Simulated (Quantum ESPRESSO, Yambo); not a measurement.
## TlBr (Pm-3m): changed settings of a GW run in Yambo

A base run on TlBr (Pm-3m), then changed inputs.

Program: Yambo 5.3.0. Level of theory: LDA and many-body steps on it, plane waves. Results are calculated unless marked as measured.

### Step 1. Starting point

It takes space group Pm-3m (No. 221, cubic). Conventional cell: a = 3.980 Å, b = 3.980 Å, c = 3.980 Å, α = 90.00°, β = 90.00°, γ = 90.00°. Tl has 8 Br at 3.45 Å nearest. Nearest to Br lie 8 Tl at 3.45 Å. Farther neighbours and most contacts between anions are not listed.

Structure file:

```cif
data_structure
_symmetry_space_group_name_H-M 'Pm-3m'
_symmetry_Int_Tables_number 221
_cell_length_a 3.9800
_cell_length_b 3.9800
_cell_length_c 3.9800
_cell_angle_alpha 90.000
_cell_angle_beta 90.000
_cell_angle_gamma 90.000
_cell_volume 63.04
loop_
_atom_site_label
_atom_site_type_symbol
_atom_site_symmetry_multiplicity
_atom_site_Wyckoff_symbol
_atom_site_fract_x
_atom_site_fract_y
_atom_site_fract_z
_atom_site_occupancy
Tl1 Tl 1 a 0.00000 0.00000 0.00000 1
Br1 Br 1 b 0.50000 0.50000 0.50000 1
```

The cell and positions come from the Crystallography Open Database and are kept as given unless a step says otherwise. Spin-orbit coupling is left out unless a step names it.

### Step 2. Base

This step: Yambo 5.3.0; G0W0 on LDA, plane waves, norm-conserving pseudopotentials.

Now the one-shot GW correction: screening in the RPA, then the self-energy of the levels asked for.

Contents of gw1.in:

```
HF_and_locXC
gw0
dyson
ppa
em1d
rim_cut
RandQpts= 1000000
RandGvec= 1 RL
EXXRLvcs= 54 Ry
VXCRLvcs= 216 Ry
Chimod= "HARTREE"
% BndsRnXp
 1 | 93 |
%
NGsBlkXp= 8 Ry
% LongDrXp
 1 | 1 | 1 |
%
% GbndRnge
 1 | 93 |
%
DysSolver= "n"
ExtendOut
PPAPntXp= 27.21138 eV
% QPkrange
 3 | 3 | 9 | 12 |
 1 | 1 | 9 | 12 |
%
```

Launch:

```sh
> OMP_NUM_THREADS=1 mpirun -n 4 yambo -F gw1.in -J gw1 -C gw1 > gw1.log
```

What it wrote:

```text
 Yambo, version 5.3.0

 [02] CORE Variables Setup
 =========================

  [... cell, symmetries and grids as in the set-up ...]

  [02.05] Energies & Occupations
  ==============================

  [X] === General ===
  [X] Electronic Temperature                        :  0.000000  0.000000 [eV K]
  [X] Bosonic    Temperature                        :  0.000000  0.000000 [eV K]
  [X] Finite Temperature mode                       : no
  [X] El. density                                   :  0.31723E+24 [cm-3]
  [X] Fermi Level                                   :  4.967418 [eV]

  [X] === Gaps and Widths ===
  [X] Conduction Band Min                           :  1.673762 [eV]
  [X] Valence Band Max                              :  0.000000 [eV]
  [X] Filled Bands                                  :  10
  [X] Empty Bands                                   :   11   93
  [X] Direct Gap                                    :  1.673762 [eV]
  [X] Direct Gap localized at k                     :  3
  [X] Indirect Gap                                  :  1.673762 [eV]
  [X] Indirect Gap between kpts                     :  3  3
  [X] Last valence band width                       :  1.892338 [eV]
  [X] 1st conduction band width                     :  5.218973 [eV]

 [03] Transferred momenta grid and indexing
 ==========================================

 IBZ Q-points                                      :  10
 BZ  Q-points                                      :   64

 K/Q-points units:
 rlu = crystal or reduced units; cc = cartesian coordinates; iku = interal k-units

 Q [ 1]         [rlu]:  0.000000  0.000000  0.000000
 Q [ 2]         [rlu]:  0.000000  0.000000  0.250000
 Q [ 3]         [rlu]:  0.000000  0.000000 -0.500000
 Q [ 4]         [rlu]:  0.000000  0.250000  0.250000
 Q [ 5]         [rlu]:  0.000000  0.250000 -0.500000
 Q [ 6]         [rlu]:  0.000000 -0.500000 -0.500000
 Q [ 7]         [rlu]:  0.250000  0.250000  0.250000
 Q [ 8]         [rlu]:  0.250000  0.250000 -0.500000
 Q [ 9]         [rlu]:  0.250000 -0.500000 -0.500000
 Q [10]         [rlu]: -0.500000 -0.500000 -0.500000

 [04] Coloumb potential Random Integration (RIM)
 ===============================================

  [04.01] RIM initialization
  ==========================

  * Diagonal components only detected *

  8 x (sBL volume)        :  0.072879 [a.u.]
  sBZ random points       :  1000000
  Points outside the sBZ  :   7992674
  RL volume               :  0.583034 [a.u.]
  Integrated volume       :  0.583568 [a.u.]

  [04.02] RIM integrals
  =====================

  Gamma point sphere radius             :  0.075768 [a.u.]
  Points outside the sphere             :   799758
  [Int_sBZ(q=0) 1/q^2]*(Vol_sBZ)^(-1/3) =:  7.677921
                                 should be <:  7.795600

  Summary of Coulomb integrals for non-metallic bands |Q|[au] RIM/Bare

  Q [1] 0.100000E-4 0.984904 * Q [2] 0.208852 1.050352
  Q [4] 0.295361 1.048056 * Q [7] 0.361742 1.034451
  Q [3] 0.417703 1.019613 * Q [5] 0.467007 1.017752
  Q [8] 0.511580 1.015471 * Q [6] 0.590722 1.012155
  Q [9] 0.626555 1.010963 * Q [10] 0.723483 1.008585

 [05] Dipoles
 ============

  [05.01] Setup: observables and procedures
  =========================================

 [06] Dynamic Dielectric Matrix (PPA)
 ====================================

 [WR./gw1//ndb.pp]---------------------------------------------------------------
  Brillouin Zone Q/K grids (IBZ/BZ)                :   10   64   10   64
  RL vectors                                       :   3695 [WF]
  Coulomb cutoff potential                         : none
  Electronic Temperature                           :  0.000000 [K]
  Bosonic    Temperature                           :  0.000000 [K]
  PPA    diel. fun.  energies                      : Slater exchange(X)+Perdew & Wang(C)
  wavefunctions                                    : Slater exchange(X)+Perdew & Wang(C)
  Global Gauge                                     : length
  X matrix size                                    :  179
  X band range                                     :    1   93
  X e/h energy range                               : -1.000000 -1.000000 [eV]
  X Time ordering                                  : R
  X Hxc Kernel                                     : HARTREE
  X Drude frequency                                :  0.000000  0.000000
  X poles                                          :  100.0000 [o/o]
  RL vectors in the sum                            :   3695
  [r,Vnl] included                                 : yes
  Field direction                                  :  0.577350E-5  0.577350E-5  0.577350E-5
  BZ energy Double Grid                            : no
  BZ energy DbGd points                            : 0
  BZ Q point size factor                           : -1.000000
  X Optical Averaged directions                    : none

 [07] Local Exchange-Correlation + Non-Local Fock
 ================================================

 [VXC] Plane waves :  22887
 [EXS] Plane waves :  2945

 QP @ state[ 1 ] K range:  1  1
 QP @ state[ 1 ] b range:   9  12
 QP @ state[ 2 ] K range:  3  3
 QP @ state[ 2 ] b range:   9  12

 [xc] Functional : Slater exchange(X)+Perdew & Wang(C)
 [xc] LIBXC used to calculate xc functional
  PP Number of Atomic Species                      :  2
  NLCC RL compoments                               :  22887
  PP Number of Atomic Species                      :  2
  NLCC RL compoments                               :  22887

 [xc] E_xc :  -9.098726 [Ha]
      E_xc :  -18.19745 [Ry]

  Local XC kind (lXC) : Slater exchange(X)+Perdew & Wang(C)
  Non-Local XC kind (nlXC) : Hartree-Fock

  Corrections @ K [1] :  [eV]
 <9|nlXC|9> = -15.92763  0.10593E-16 <9|lXC|9> = -12.30537  0.000000
 <10|nlXC|10> = -15.92748 -0.11476E-17 <10|lXC|10> = -12.30538  0.000000
 <11|nlXC|11> = -3.684124 -0.12928E-17 <11|lXC|11> = -8.508786  0.000000
 <12|nlXC|12> = -3.684125 -0.14514E-18 <12|lXC|12> = -8.508787 -0.23602E-16

  Corrections @ K [3] :  [eV]
 <9|nlXC|9> = -16.34122  0.10314E-16 <9|lXC|9> = -12.92293  0.94408E-16
 <10|nlXC|10> = -15.62455  0.23654E-16 <10|lXC|10> = -13.27964  0.94408E-16
 <11|nlXC|11> = -5.937796  0.16512E-17 <11|lXC|11> = -9.078481  0.14161E-15
 <12|nlXC|12> = -5.916522  0.43164E-17 <12|lXC|12> = -9.837885 -0.94408E-16

 [08] Dyson equation: Newton solver
 ==================================

  [08.01] G0W0 (W PPA)
  ====================

  [  GW  ] Bands range     :    1   93
  [GW/PPA] G damping       :  0.100000 [eV]

  QP @ state[ 1 ] K range:  1  1
  QP @ state[ 1 ] b range:   9  12
  QP @ state[ 2 ] K range:  3  3
  QP @ state[ 2 ] b range:   9  12

   Sc/G bands                                       :    1   93
   Sc/G damping                                     :  0.100000 ev
   Sc bands terminator                              : no
   Sx RL components                                 :  2945

   QP @ state[ 1 ] K range                          :  1  1
   QP @ state[ 1 ] b range                          :   9  12
   QP @ state[ 2 ] K range                          :  3  3
   QP @ state[ 2 ] b range                          :   9  12
   GF energies kind                                 : Slater exchange(X)+Perdew & Wang(C)
   GF WF`s kind                                     : Slater exchange(X)+Perdew & Wang(C)
   Xs energies kind                                 : Slater exchange(X)+Perdew & Wang(C)
   Xs WF`s kind                                     : Slater exchange(X)+Perdew & Wang(C)

 [11] Game Over & Game summary
```

Run time: 30 s. Hardware: 4 MPI ranks of Arm Neoverse V2, shared host; peak memory 1.3 GiB.

This step gave:

```yaml
g0w0_gap_on_the_points_computed: 2.832 eV
starting_gap_on_the_mesh: 1.674 eV
k_of_the_valence_top: 0, 0, -0.5
k_of_the_conduction_bottom: 0, 0, -0.5
least_direct_g0w0_gap_on_the_computed_points: 2.832 eV
z_at_the_valence_top: 0.8040
z_at_the_conduction_bottom: 0.8293
```

The gap on the mesh goes from 1.67 eV to 2.83 eV, a correction of +1.16 eV.

### Step 3. Core charge in Vxc

gw2.in, as its differences from gw1.in of step 2:

```diff
@@ -28 +28,2 @@
 %
+UseNLCC
```

Launch:

```sh
> OMP_NUM_THREADS=1 mpirun -n 4 yambo -F gw2.in -J gw2,gw1_W -C gw2 > gw2.log
```

What it wrote:

```text
 Yambo, version 5.3.0

 [02] CORE Variables Setup
 =========================

  [... cell, symmetries and grids as in the set-up ...]

  [02.05] Energies & Occupations
  ==============================

  [X] === General ===
  [X] Electronic Temperature                        :  0.000000  0.000000 [eV K]
  [X] Bosonic    Temperature                        :  0.000000  0.000000 [eV K]
  [X] Finite Temperature mode                       : no
  [X] El. density                                   :  0.31723E+24 [cm-3]
  [X] Fermi Level                                   :  4.967418 [eV]

  [X] === Gaps and Widths ===
  [X] Conduction Band Min                           :  1.673762 [eV]
  [X] Valence Band Max                              :  0.000000 [eV]
  [X] Filled Bands                                  :  10
  [X] Empty Bands                                   :   11   93
  [X] Direct Gap                                    :  1.673762 [eV]
  [X] Direct Gap localized at k                     :  3
  [X] Indirect Gap                                  :  1.673762 [eV]
  [X] Indirect Gap between kpts                     :  3  3
  [X] Last valence band width                       :  1.892338 [eV]
  [X] 1st conduction band width                     :  5.218973 [eV]

 [03] Transferred momenta grid and indexing
 ==========================================

 IBZ Q-points                                      :  10
 BZ  Q-points                                      :   64

 K/Q-points units:
 rlu = crystal or reduced units; cc = cartesian coordinates; iku = interal k-units

 Q [ 1]         [rlu]:  0.000000  0.000000  0.000000
 Q [ 2]         [rlu]:  0.000000  0.000000  0.250000
 Q [ 3]         [rlu]:  0.000000  0.000000 -0.500000
[...]
Q [ 8]         [rlu]:  0.250000  0.250000 -0.500000
 Q [ 9]         [rlu]:  0.250000 -0.500000 -0.500000
 Q [10]         [rlu]: -0.500000 -0.500000 -0.500000

 [04] Coloumb potential Random Integration (RIM)
 ===============================================

 Summary of Coulomb integrals for non-metallic bands |Q|[au] RIM/Bare

 Q [1] 0.100000E-4 0.984904 * Q [2] 0.208852 1.050352
 Q [4] 0.295361 1.048056 * Q [7] 0.361742 1.034451
 Q [3] 0.417703 1.019613 * Q [5] 0.467007 1.017752
 Q [8] 0.511580 1.015471 * Q [6] 0.590722 1.012155
 Q [9] 0.626555 1.010963 * Q [10] 0.723483 1.008585

 [05] Dipoles
 ============

  [05.01] Setup: observables and procedures
  =========================================

 [06] Dynamic Dielectric Matrix (PPA)
 ====================================

   Sc/G bands                                       :    1   93
   Sc/G damping                                     :  0.100000 ev
   Sc bands terminator                              : no
   Sx RL components                                 :  2945

   QP @ state[ 1 ] K range                          :  1  1
   QP @ state[ 1 ] b range                          :   9  12
   QP @ state[ 2 ] K range                          :  3  3
   QP @ state[ 2 ] b range                          :   9  12
   GF energies kind                                 : Slater exchange(X)+Perdew & Wang(C)
   GF WF`s kind                                     : Slater exchange(X)+Perdew & Wang(C)
   Xs energies kind                                 : Slater exchange(X)+Perdew & Wang(C)
   Xs WF`s kind                                     : Slater exchange(X)+Perdew & Wang(C)

 [11] Game Over & Game summary
```

Run time: 14 s. Hardware: 4 MPI ranks; peak memory 1.3 GiB; 56 s of CPU time.

Numbers from this step:

```yaml
g0w0_gap_on_the_points_computed: 2.327 eV
starting_gap_on_the_mesh: 1.674 eV
k_of_the_valence_top: 0, 0, -0.5
k_of_the_conduction_bottom: 0, 0, -0.5
least_direct_g0w0_gap_on_the_computed_points: 2.327 eV
z_at_the_valence_top: 0.8040
z_at_the_conduction_bottom: 0.8293
```

Against G0W0 in Yambo (4×4×4 mesh, 93 bands, screening to 108.8 eV, Godby-Needs plasmon pole), the gap moves by −0.505 eV.

### Step 4. Pole fitted at another frequency

Contents of gw3.in:

```
HF_and_locXC
gw0
dyson
ppa
em1d
rim_cut
RandQpts= 1000000
RandGvec= 1 RL
EXXRLvcs= 54 Ry
VXCRLvcs= 216 Ry
Chimod= "HARTREE"
% BndsRnXp
 1 | 93 |
%
NGsBlkXp= 8 Ry
% LongDrXp
 1 | 1 | 1 |
%
% GbndRnge
 1 | 93 |
%
DysSolver= "n"
ExtendOut
PPAPntXp= 10 eV
% QPkrange
 3 | 3 | 9 | 12 |
 1 | 1 | 9 | 12 |
%
```

Launch:

```sh
> OMP_NUM_THREADS=1 mpirun -n 4 yambo -F gw3.in -J gw3 -C gw3 > gw3.log
```

What it wrote:

```text
 Yambo, version 5.3.0

 [02] CORE Variables Setup
 =========================

  [... cell, symmetries and grids as in the set-up ...]

  [02.05] Energies & Occupations
  ==============================

  [X] === General ===
  [X] Electronic Temperature                        :  0.000000  0.000000 [eV K]
  [X] Bosonic    Temperature                        :  0.000000  0.000000 [eV K]
  [X] Finite Temperature mode                       : no
  [X] El. density                                   :  0.31723E+24 [cm-3]
[...]
Sx RL components                                 :  2945

   QP @ state[ 1 ] K range                          :  1  1
   QP @ state[ 1 ] b range                          :   9  12
   QP @ state[ 2 ] K range                          :  3  3
   QP @ state[ 2 ] b range                          :   9  12
   GF energies kind                                 : Slater exchange(X)+Perdew & Wang(C)
   GF WF`s kind                                     : Slater exchange(X)+Perdew & Wang(C)
   Xs energies kind                                 : Slater exchange(X)+Perdew & Wang(C)
   Xs WF`s kind                                     : Slater exchange(X)+Perdew & Wang(C)

 [11] Game Over & Game summary
```

It took 29 s on 4 MPI ranks; peak memory 1.3 GiB; 1.8 min of CPU time.

Numbers from this step:

```yaml
g0w0_gap_on_the_points_computed: 2.750 eV
starting_gap_on_the_mesh: 1.674 eV
k_of_the_valence_top: 0, 0, -0.5
k_of_the_conduction_bottom: 0, 0, -0.5
least_direct_g0w0_gap_on_the_computed_points: 2.750 eV
```

Against G0W0 in Yambo (4×4×4 mesh, 93 bands, screening to 108.8 eV, Godby-Needs plasmon pole), the gap moves by −0.082 eV.

### Step 5. Exchange cutoff

gw4.in, as its differences from gw3.in of step 4:

```diff
@@ -8,3 +8,3 @@
 RandGvec= 1 RL
-EXXRLvcs= 54 Ry
+EXXRLvcs= 13.5 Ry
 VXCRLvcs= 216 Ry
@@ -23,3 +23,3 @@
 ExtendOut
-PPAPntXp= 10 eV
+PPAPntXp= 27.21138 eV
 % QPkrange
```

Launch:

```sh
> OMP_NUM_THREADS=1 mpirun -n 4 yambo -F gw4.in -J gw4,gw1_W -C gw4 > gw4.log
```

What it wrote:

```text
 Yambo, version 5.3.0

 [02] CORE Variables Setup
 =========================

  [... cell, symmetries and grids as in the set-up ...]

  [02.05] Energies & Occupations
  ==============================

  [X] === General ===
  [X] Electronic Temperature                        :  0.000000  0.000000 [eV K]
  [X] Bosonic    Temperature                        :  0.000000  0.000000 [eV K]
  [X] Finite Temperature mode                       : no
  [X] El. density                                   :  0.31723E+24 [cm-3]
  [X] Fermi Level                                   :  4.967418 [eV]

  [X] === Gaps and Widths ===
  [X] Conduction Band Min                           :  1.673762 [eV]
  [X] Valence Band Max                              :  0.000000 [eV]
  [X] Filled Bands                                  :  10
  [X] Empty Bands                                   :   11   93
  [X] Direct Gap                                    :  1.673762 [eV]
  [X] Direct Gap localized at k                     :  3
  [X] Indirect Gap                                  :  1.673762 [eV]
  [X] Indirect Gap between kpts                     :  3  3
  [X] Last valence band width                       :  1.892338 [eV]
  [X] 1st conduction band width                     :  5.218973 [eV]

 [03] Transferred momenta grid and indexing
 ==========================================

 IBZ Q-points                                      :  10
 BZ  Q-points                                      :   64

 K/Q-points units:
 rlu = crystal or reduced units; cc = cartesian coordinates; iku = interal k-units

 Q [ 1]         [rlu]:  0.000000  0.000000  0.000000
 Q [ 2]         [rlu]:  0.000000  0.000000  0.250000
 Q [ 3]         [rlu]:  0.000000  0.000000 -0.500000
[...]
Q [ 8]         [rlu]:  0.250000  0.250000 -0.500000
 Q [ 9]         [rlu]:  0.250000 -0.500000 -0.500000
 Q [10]         [rlu]: -0.500000 -0.500000 -0.500000

 [04] Coloumb potential Random Integration (RIM)
 ===============================================

 Summary of Coulomb integrals for non-metallic bands |Q|[au] RIM/Bare

 Q [1] 0.100000E-4 0.984904 * Q [2] 0.208852 1.050352
 Q [4] 0.295361 1.048056 * Q [7] 0.361742 1.034451
 Q [3] 0.417703 1.019613 * Q [5] 0.467007 1.017752
 Q [8] 0.511580 1.015471 * Q [6] 0.590722 1.012155
 Q [9] 0.626555 1.010963 * Q [10] 0.723483 1.008585

 [05] Dipoles
 ============

  [05.01] Setup: observables and procedures
  =========================================

 [06] Dynamic Dielectric Matrix (PPA)
 ====================================

   Sc/G bands                                       :    1   93
   Sc/G damping                                     :  0.100000 ev
   Sc bands terminator                              : no
   Sx RL components                                 :   437

   QP @ state[ 1 ] K range                          :  1  1
   QP @ state[ 1 ] b range                          :   9  12
   QP @ state[ 2 ] K range                          :  3  3
   QP @ state[ 2 ] b range                          :   9  12
   GF energies kind                                 : Slater exchange(X)+Perdew & Wang(C)
   GF WF`s kind                                     : Slater exchange(X)+Perdew & Wang(C)
   Xs energies kind                                 : Slater exchange(X)+Perdew & Wang(C)
   Xs WF`s kind                                     : Slater exchange(X)+Perdew & Wang(C)

 [11] Game Over & Game summary
```

Elapsed: 14 s, on 4 MPI ranks; peak memory 1.3 GiB; 57 s of CPU time.

This step gave:

```
G0W0 gap on the points computed              : 2.834 eV
starting gap on the mesh                     : 1.674 eV
k of the valence top                         : 0, 0, -0.5
k of the conduction bottom                   : 0, 0, -0.5
least direct G0W0 gap on the computed points : 2.834 eV
Z at the valence top                         : 0.8040
Z at the conduction bottom                   : 0.8293
```

(Part 1 of 2 ends here.)

[Paths, hosts, dates, memory and timing lines, banners, echoed tables and standing remarks are left out of the program output.]

[Logs are printed without paths, hosts, clocks, repeated set-up lines and the standing remarks that a program may print on its own settings, such as how far it seeks lower states.]

[Runs of the session that timed out or met a known fault of the program may be left out.]

[Hosts, paths, dates, database ids (printed as entryN), source tags and the programs' standing remarks are cut or masked in the printed files.]

[This study's Quantum ESPRESSO runs used version 7.5.]
